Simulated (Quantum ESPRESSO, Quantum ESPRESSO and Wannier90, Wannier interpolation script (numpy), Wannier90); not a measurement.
## Ir: Hall response at cheaper and tighter settings

Aim: repeat the whole chain for Ir with tighter settings, and see what each step buys.

Main program and level: Quantum ESPRESSO and Wannier90; PBE, plane waves, spinors with spin–orbit coupling; Wannier interpolation.

This is a report of a sequence of runs, with most program output left out.

The database entry behind the starting cell differs from later determinations by our own check (0.1 to 0.3 % short, probably kX units), so it need not match the best structure at ambient conditions.

## Step 1: The structure

It takes space group Fm-3m (No. 225, cubic). The conventional cell has a = 3.831 Å, b = 3.831 Å, c = 3.831 Å, α = 90.00°, β = 90.00°, γ = 90.00°. Nearest to Ir lie 12 Ir at 2.71 Å.

The cell is taken from the Crystallography Open Database. 

## Step 2: The state with spin–orbit coupling, Quantum ESPRESSO

A spin Hall current needs spin–orbit coupling here, so the states are spinors from the start. The run fixes the density and the energy scale for the windows of the Wannier step.

The input, scf.in:

```
&control
  calculation = 'scf', prefix = 'w', outdir = './tmp', pseudo_dir = './pseudo'
/
&system
  ibrav = 0, nat = 1, ntyp = 1
  ecutwfc = 51
  occupations = 'smearing', smearing = 'fd', degauss = 0.003675
  nbnd = 29
  noncolin = .true., lspinorb = .true.
/
&electrons
  conv_thr = 1e-09, mixing_beta = 0.4, mixing_mode = 'plain', electron_maxstep = 100
/
CELL_PARAMETERS angstrom
 0.00000000 1.91560000 1.91560000
 1.91560000 0.00000000 1.91560000
 1.91560000 1.91560000 0.00000000
ATOMIC_SPECIES
 Ir 1.0 Ir.upf
ATOMIC_POSITIONS crystal
 Ir 0.00000000 0.00000000 0.00000000
K_POINTS automatic
 8 8 8 0 0 0
```

Run with:

```bash
OMP_NUM_THREADS=1 mpirun -n 8 pw.x -nk 8 -in scf.in > scf.out
```

It took 3 s on 8 MPI ranks of Arm Neoverse V1, shared host.

Read from the output:

* Fermi energy: 26.19 eV

The run, held to time reversal, converged; its Fermi energy lies at 26.19 eV on this program's zero.

## Step 3: States on the Wannier mesh

This interface needs every point of a uniform mesh, without symmetry, and many empty states for the outer window.

The input, nscf.in:

```
&control
  calculation = 'nscf', prefix = 'w', outdir = './tmp', pseudo_dir = './pseudo', verbosity = 'low'
/
&system
  ibrav = 0, nat = 1, ntyp = 1
  ecutwfc = 51
  occupations = 'smearing', smearing = 'fd', degauss = 0.003675
  nbnd = 46
  noncolin = .true., lspinorb = .true.
  nosym = .true., noinv = .true.
/
&electrons
  conv_thr = 1e-09, mixing_beta = 0.4, mixing_mode = 'plain', electron_maxstep = 100, diago_full_acc = .true.
/
CELL_PARAMETERS angstrom
 0.00000000 1.91560000 1.91560000
 1.91560000 0.00000000 1.91560000
 1.91560000 1.91560000 0.00000000
ATOMIC_SPECIES
 Ir 1.0 Ir.upf
ATOMIC_POSITIONS crystal
 Ir 0.00000000 0.00000000 0.00000000
K_POINTS crystal
125
 0.0000000000 0.0000000000 0.0000000000 0.00800000
 0.0000000000 0.0000000000 0.2000000000 0.00800000
 0.0000000000 0.0000000000 0.4000000000 0.00800000
 ... (the rest of the uniform mesh)
```

Run with:

```bash
OMP_NUM_THREADS=1 mpirun -n 8 pw.x -nk 8 -in nscf.in > nscf.out
```

Wall time 19 s (8 MPI ranks).

## Step 4: The interface to Wannier90

Overlaps between neighbouring points give spreads and the position operator; the spin matrices serve the spin current.

The input, pw2wan.in:

```
&inputpp
  outdir = './tmp', prefix = 'w', seedname = 'w'
  write_mmn = .true., write_amn = .true., write_spn = .true., spn_formatted = .true.
/
```

Run with:

```bash
OMP_NUM_THREADS=1 mpirun -n 8 pw2wannier90.x -in pw2wan.in > pw2wannier90.out
```

Elapsed: 6.3 s, on 8 MPI ranks; 50 s of CPU time.

## Step 5: Subspace and localisation

Wannier90 first disentangles the subspace, then fixes the gauge.

The input, w.win:

```
num_wann = 18
num_bands = 38
exclude_bands = 1-8
dis_win_max = 69.41
dis_froz_max = 28.19
dis_num_iter = 200
dis_conv_tol = 1e-7
dis_mix_ratio = 0.8
num_iter = 200
conv_tol = 1e-6
conv_window = 4
num_print_cycles = 50
guiding_centres = true
spinors = true
spn_formatted = true
write_u_matrices = true
begin projections
f=0.000000,0.000000,0.000000:s;p;d
end projections
begin unit_cell_cart
ang
 0.00000000 1.91560000 1.91560000
 1.91560000 0.00000000 1.91560000
 1.91560000 1.91560000 0.00000000
end unit_cell_cart
begin atoms_frac
Ir 0.00000000 0.00000000 0.00000000
end atoms_frac
mp_grid = 5 5 5
begin kpoints
 0.0000000000 0.0000000000 0.0000000000
 0.0000000000 0.0000000000 0.2000000000
 0.0000000000 0.0000000000 0.4000000000
 ... (the rest of the uniform mesh)
end kpoints
```

Run with:

```bash
OMP_NUM_THREADS=1 mpirun -n 8 wannier90.x w > wannier90.out
```

This step gave:

| Property | Result |
| --- | --- |
| gauge-invariant spread | 14.10 Å² |
| diagonal spread | 0.002042 Å² |
| off-diagonal spread | 8.725 Å² |
| total spread | 22.83 Å² |

Interpolated by postw90 (geninterp) along a path through the zone, the model misses the run's bands near the Fermi energy by 24 meV r.m.s. (162 meV at most).

## Step 6: Berry-phase sums

The spin Berry curvature peaks sharply where spin–orbit coupling splits states near the Fermi energy, so the sum is repeated on finer meshes, and a temperature smooths the occupation step.

A script takes Wannier90's subspace and gauge as they are, with no iterations of its own, and reads the exact spin matrices. Pairs of states closer than 0.02 eV are damped in the spin and orbital sums (the key broadening serves the optics alone). Meshes are rounded to multiples of the Wannier mesh, and the results are averaged over the point group, which imposes its zeros and equalities. 

The input, berry.in:

```
seed = w
model = wannier90
reduce_mesh = true
fermi_energy = 26.18716
temperature = 300
threads = 8
electrons = 9
meshes = 45 45 45  95 95 95  140 140 140
outer_window = 14.76 69.41
frozen_window = 14.76 28.19
broadening = 0.2
```

Run with:

```bash
python berry.py berry.in
```

The job ended after 17 s (8 threads; peak memory 0.19 GiB).

The model follows the run's bands within 1.5 eV of the Fermi energy to 24 meV r.m.s. and 162 meV at worst, inside the 50 and 400 meV that were set as limits.

On the meshes from coarse to fine the spin Hall component z:xy at 300 K reads 281, 280 and 282 (hbar/e) S/cm. The last step changes it by under 1 %, so at the Fermi energy the sum has settled for this model.

T = 300 K, mesh [140, 140, 140]. The spin Hall conductivity, z:xy = x:yz = y:zx by shift of the Fermi energy, zero at the neutral filling:

| shift of the Fermi energy (eV) | spin Hall conductivity, z:xy = x:yz = y:zx ((hbar/e) S/cm) |
| --- | --- |
| -1.50 | -524 |
| -1.40 | -593 |
| -1.30 | -655 |
| -1.20 | -713 |
| -1.10 | -679 |
| -1.00 | -496 |
| -0.90 | -405 |
| -0.80 | -337 |
| -0.65 | -244 |
| -0.55 | -180 |
| -0.45 | -114 |
| -0.35 | -40.9 |
| -0.25 | 38.7 |
| -0.15 | 127 |
| -0.05 | 227 |
| 0.00 | 282 |
| 0.05 | 340 |
| 0.15 | 466 |
| 0.25 | 602 |
| 0.35 | 742 |
| 0.45 | 886 |
| 0.55 | 1045 |
| 0.65 | 1269 |
| 0.80 | 1756 |
| 0.90 | 1995 |
| 1.00 | 2057 |
| 1.10 | 2018 |
| 1.20 | 1918 |
| 1.30 | 1785 |
| 1.40 | 1646 |
| 1.50 | 1519 |

## Step 7: Self-consistent run, Quantum ESPRESSO

The chain is run anew with the cutoff, the self-consistent mesh, the Wannier mesh and the top of the frozen window raised together, so their effects aren't told apart.

Changes to scf.in since step 2:

```diff
@@ -5,3 +5,3 @@
   ibrav = 0, nat = 1, ntyp = 1
-  ecutwfc = 51
+  ecutwfc = 58
   occupations = 'smearing', smearing = 'fd', degauss = 0.003675
@@ -22,2 +22,2 @@
 K_POINTS automatic
- 8 8 8 0 0 0
+ 9 9 9 0 0 0
```

Run with:

```bash
OMP_NUM_THREADS=1 mpirun -n 8 pw.x -nk 8 -in scf.in > scf.out
```

Wall time 3.7 s (8 MPI ranks); 29 s of CPU time.

Read from the output:

```
Fermi energy : 26.15 eV
```

The run, held to time reversal, converged; its Fermi energy lies at 26.15 eV on this program's zero.

Against the run before, the free energy moves by -157 meV an atom.

## Step 8: Subspace and localisation

Wannier90 is run for this member, with up to 200 localisation steps.

Changes to w.win since step 5:

```diff
@@ -4,3 +4,3 @@
 dis_win_max = 69.41
-dis_froz_max = 28.19
+dis_froz_max = 29.15
 dis_num_iter = 200
@@ -28,7 +28,7 @@
 end atoms_frac
-mp_grid = 5 5 5
+mp_grid = 6 6 6
 begin kpoints
  0.0000000000 0.0000000000 0.0000000000
- 0.0000000000 0.0000000000 0.2000000000
- 0.0000000000 0.0000000000 0.4000000000
+ 0.0000000000 0.0000000000 0.1666666667
+ 0.0000000000 0.0000000000 0.3333333333
  ... (the rest of the uniform mesh)
```

Run with:

```bash
OMP_NUM_THREADS=1 mpirun -n 8 wannier90.x w > wannier90.out
```

This step gave:

* gauge-invariant spread: 14.66 Å²
* diagonal spread: 0.001653 Å²
* off-diagonal spread: 9.066 Å²
* total spread: 23.73 Å²

Interpolated by postw90 (geninterp) along a path through the zone, the model misses the run's bands near the Fermi energy by 8.4 meV r.m.s. (63 meV at most).

## Step 9: Sums over the zone

The same sums are made on Wannier90's model.

The input, berry.in:

```
seed = w
model = wannier90
reduce_mesh = true
fermi_energy = 26.14859
temperature = 300
threads = 8
electrons = 9
meshes = 42 42 42  96 96 96  144 144 144
outer_window = 14.75 69.41
frozen_window = 14.75 29.15
broadening = 0.2
```

Run with:

```bash
python berry.py berry.in
```

Elapsed: 19 s, on 8 threads; peak memory 0.27 GiB; 2.2 min of CPU time.

Counting electrons on the dense mesh moves the Fermi energy by +37 meV from the typed one; the mesh and smearing of the self-consistent run and the miss of the model all enter. All sums of the script use the moved value.

The model follows the run's bands within 1.5 eV of the Fermi energy to 8.4 meV r.m.s. and 63 meV at worst, inside the 50 and 400 meV that were set as limits.

On the meshes from coarse to fine the spin Hall component z:xy at 300 K reads 290, 289 and 292 (hbar/e) S/cm. The last step changes it by under 1 %, so at the Fermi energy the sum has settled for this model.

## Step 10: Self-consistent run, Quantum ESPRESSO

Changes to scf.in since step 7:

```diff
@@ -5,3 +5,3 @@
   ibrav = 0, nat = 1, ntyp = 1
-  ecutwfc = 58
+  ecutwfc = 68
   occupations = 'smearing', smearing = 'fd', degauss = 0.003675
@@ -22,2 +22,2 @@
 K_POINTS automatic
- 9 9 9 0 0 0
+ 12 12 12 0 0 0
```

Run with:

```bash
OMP_NUM_THREADS=1 mpirun -n 8 pw.x -nk 8 -in scf.in > scf.out
```

Elapsed: 8.9 s, on 8 MPI ranks; 71 s of CPU time.

Read from the output:

```yaml
fermi_energy: 26.30 eV
```

The run, held to time reversal, converged; its Fermi energy lies at 26.30 eV on this program's zero.

Against the run before, the free energy moves by -2.4 meV an atom.

## Step 11: Subspace and localisation

Changes to w.win since step 8:

```diff
@@ -4,3 +4,3 @@
 dis_win_max = 69.41
-dis_froz_max = 29.15
+dis_froz_max = 30.3
 dis_num_iter = 200
@@ -28,7 +28,7 @@
 end atoms_frac
-mp_grid = 6 6 6
+mp_grid = 8 8 8
 begin kpoints
  0.0000000000 0.0000000000 0.0000000000
- 0.0000000000 0.0000000000 0.1666666667
- 0.0000000000 0.0000000000 0.3333333333
+ 0.0000000000 0.0000000000 0.1250000000
+ 0.0000000000 0.0000000000 0.2500000000
  ... (the rest of the uniform mesh)
```

Run with:

```bash
OMP_NUM_THREADS=1 mpirun -n 8 wannier90.x w > wannier90.out
```

This step gave:

```
gauge-invariant spread : 15.21 Å²
diagonal spread        : 0.001530 Å²
off-diagonal spread    : 9.428 Å²
total spread           : 24.64 Å²
```

Interpolated by postw90 (geninterp) along a path through the zone, the model misses the run's bands near the Fermi energy by 3.2 meV r.m.s. (12 meV at most).

## Step 12: Interpolation on dense meshes

The input, berry.in:

```
seed = w
model = wannier90
reduce_mesh = true
fermi_energy = 26.29614
temperature = 300
threads = 8
electrons = 9
meshes = 48 48 48  96 96 96  144 144 144
outer_window = 14.75 69.41
frozen_window = 14.75 30.3
broadening = 0.2
```

Run with:

```bash
python berry.py berry.in
```

Elapsed: 25 s, on 8 threads; peak memory 0.5 GiB; 2.7 min of CPU time.

Counting electrons on the dense mesh moves the Fermi energy by -113 meV from the typed one; the mesh and smearing of the self-consistent run and the miss of the model all enter. All sums of the script use the moved value.

The model follows the run's bands within 1.5 eV of the Fermi energy to 3.2 meV r.m.s. and 12 meV at worst, inside the 50 and 400 meV that were set as limits.

On the meshes from coarse to fine the spin Hall component z:xy at 300 K reads 264, 262 and 262 (hbar/e) S/cm. The last step changes it by under 1 %, so at the Fermi energy the sum has settled for this model.

## Step 13: Side by side

| run | spin Hall conductivity ((hbar/e) S/cm) | miss along the path near the Fermi energy, r.m.s. (eV) |
| --- | --- | --- |
| 693.9 eV, SCF 8×8×8, Wannier 5×5×5 | 282 | 0.0236 |
| 789.1 eV, SCF 9×9×9, Wannier 6×6×6 | 292 | 0.0084 |
| 925.2 eV, SCF 12×12×12, Wannier 8×8×8 | 262 | 0.0032 |

The runs together, line z:xy. Spin Hall conductivity, z:xy against shift of the Fermi energy, zero at the neutral filling; values in (hbar/e) S/cm:

| shift of the Fermi energy (eV) | 693.9 eV, SCF 8×8×8, Wannier 5×5×5 | 789.1 eV, SCF 9×9×9, Wannier 6×6×6 | 925.2 eV, SCF 12×12×12, Wannier 8×8×8 |
| --- | --- | --- | --- |
| -1.50 | -524 | -519 | -510 |
| -1.40 | -593 | -590 | -579 |
| -1.35 | -625 | -621 | -610 |
| -1.25 | -684 | -680 | -669 |
| -1.20 | -713 | -706 | -697 |
| -1.10 | -679 | -623 | -623 |
| -1.00 | -496 | -468 | -458 |
| -0.95 | -445 | -425 | -414 |
| -0.85 | -370 | -358 | -347 |
| -0.75 | -306 | -297 | -288 |
| -0.70 | -275 | -268 | -259 |
| -0.60 | -212 | -207 | -201 |
| -0.55 | -180 | -176 | -171 |
| -0.45 | -114 | -109 | -109 |
| -0.35 | -40.9 | -36.1 | -40.5 |
| -0.30 | -2.4 | 2.8 | -4.3 |
| -0.20 | 82.1 | 87.9 | 74.6 |
| -0.10 | 176 | 184 | 163 |
| -0.05 | 227 | 236 | 211 |
| 0.00 | 282 | 292 | 262 |
| 0.05 | 340 | 350 | 317 |
| 0.10 | 401 | 414 | 377 |
| 0.20 | 533 | 553 | 517 |
| 0.30 | 672 | 694 | 660 |
| 0.35 | 742 | 765 | 730 |
| 0.45 | 886 | 909 | 873 |
| 0.55 | 1045 | 1062 | 1030 |
| 0.60 | 1144 | 1151 | 1123 |
| 0.70 | 1422 | 1401 | 1383 |
| 0.75 | 1590 | 1561 | 1547 |
| 0.85 | 1898 | 1853 | 1846 |
| 0.95 | 2043 | 1967 | 1973 |
| 1.00 | 2057 | 1973 | 1984 |
| 1.10 | 2018 | 1936 | 1952 |
| 1.20 | 1918 | 1847 | 1862 |
| 1.25 | 1854 | 1788 | 1801 |
| 1.35 | 1716 | 1657 | 1665 |
| 1.40 | 1646 | 1589 | 1593 |
| 1.50 | 1519 | 1476 | 1475 |

## Step 14: Results

```
spin Hall conductivity z:xy, 693.9 eV, SCF 8×8×8, Wannier 5×5×5    : 282 (hbar/e) S/cm
spin Hall conductivity z:xy, 789.1 eV, SCF 9×9×9, Wannier 6×6×6    : 292 (hbar/e) S/cm
spin Hall conductivity z:xy, 925.2 eV, SCF 12×12×12, Wannier 8×8×8 : 262 (hbar/e) S/cm
```

In words: From the first to the last of the runs compared the spin Hall conductivity goes from 282 to 262 (hbar/e) S/cm; the last two still differ by 30, so even the tightest is not shown to be converged. Only the intrinsic part is computed; wherever there are carriers, scattering adds side-jump and skew parts of either sign.

[Logs and program files are shortened in this print: banners, set-up blocks, solver, clock and traceback lines can be left out without a mark of their own.]

[Logs are printed without paths, hosts, clocks, repeated set-up lines and the standing remarks that a program may print on its own settings, such as how far it seeks lower states.]

[Hosts, paths, dates, database ids (printed as entryN), source tags and the programs' standing remarks are cut or masked in the printed files.]

[Where a cell is said to come from a database of computed structures, the database is the Materials Project.]

[Lattice constants of own cells that a recipe calls measured were typed without a cited source.]

[This study's Quantum ESPRESSO runs used version 7.5.]
